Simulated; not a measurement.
## Be2B (Fm-3m): heat capacity C_V against temperature, fitted and tested on a withheld row

System: Be2B (Fm-3m), 2 Be and 1 B in the cell. Cell as run: a = 3.219, b = 3.219, c = 3.219 Å, angles 60.0, 60.0, 60.0°, 3 atoms. From the study “Be2B (Fm-3m): from the cell to its phonons”.

Method: DFT PBEsol, scalar-relativistic, plane waves, PAW; PAW set soft_1. Settings shared by all rows: cutoff 420 eV, 16×16×16 k-mesh, 4×4×4 q-mesh, Methfessel-Paxton occupations, smearing width 0.2 eV, PAW set soft 1. The phonon runs are without spin polarisation, although the cell has an odd electron count. These are harmonic frequencies at zero temperature: anharmonic shifts, linewidths and thermal expansion are left out.

Harmonic thermodynamic functions per atom, from the density of states. Interpolated from a 4×4×4 q mesh.

Computed values, one withheld:

| temperature (K) | heat capacity C_V (J/mol-atom/K) |
| --- | --- |
| 0 | 0.00 |
| 50 | 0.14 |
| 100 | 1.72 |
| 200 | 9.26 |
| 300 | 15.21 |
| 400 | 18.63 |
| 500 | 20.60 |
| 600 | 21.80 |
| 700 | 22.58 |
| 800 | 23.10 |
| 900 | ? |
| 1000 | 23.74 |

What heat capacity C_V should the row at temperature = 900 K hold? Fit a suitable law to the other rows.

**Law.** At high temperature the harmonic heat capacity approaches 3R as C_V = 3R (1 − Θ²/20T²), a straight line in 1/T², with Θ the second-moment Debye temperature. Only rows above 0.85 × 3R are used. In symbols, C_V = c0 + c1 (10⁴/T²), with heat capacity C_V in J/mol-atom/K.

**Fit.** Least squares on 4 rows: the means are 0.0184528 for 10⁴/T² and 22.805 for the value; the sums about the means are Sxx = 1.7023e-4 and Sxy = -0.0185493. So c1 = Sxy/Sxx = -108.967 and c0 = 22.805 − c1 × 0.0184528 = 24.8157.

| temperature (K) | 10⁴/T² | computed | fit | computed − fit |
| --- | --- | --- | --- | --- |
| 600 | 0.027778 | 21.80 | 21.789 | 0.011 |
| 700 | 0.020408 | 22.58 | 22.592 | -0.012 |
| 800 | 0.015625 | 23.10 | 23.113 | -0.013 |
| 1000 | 0.01 | 23.74 | 23.726 | 0.014 |

The intercept, 24.82, stands against 3R = 24.94 J/(mol K). From the slope, Θ = √(−20 × 10⁴ c1 / c0) = 937 K. The 1/T⁴ term that the line leaves out flattens the slope, so this Θ is somewhat low.

**Prediction.** At temperature = 900 K, 10⁴/T² = 0.012346, so the law predicts 23.470 J/mol-atom/K. The computed value is 23.47 J/mol-atom/K, within one unit of its last digit of the prediction. The row lies between fitted rows, so this is an interpolation. The miss is of the size of the rounding of the printed values.

Run time: 94 s on 4 threads of AMD EPYC 7R13 (Zen 3), shared host (DFPT phonons, PBEsol, Be2B, 3 atoms, k-mesh 16×16×16, cutoff 420 eV, q-mesh 4×4×4).

[Hosts, paths, dates, database ids (printed as entryN), source tags and the programs' standing remarks are cut or masked in the printed files.]
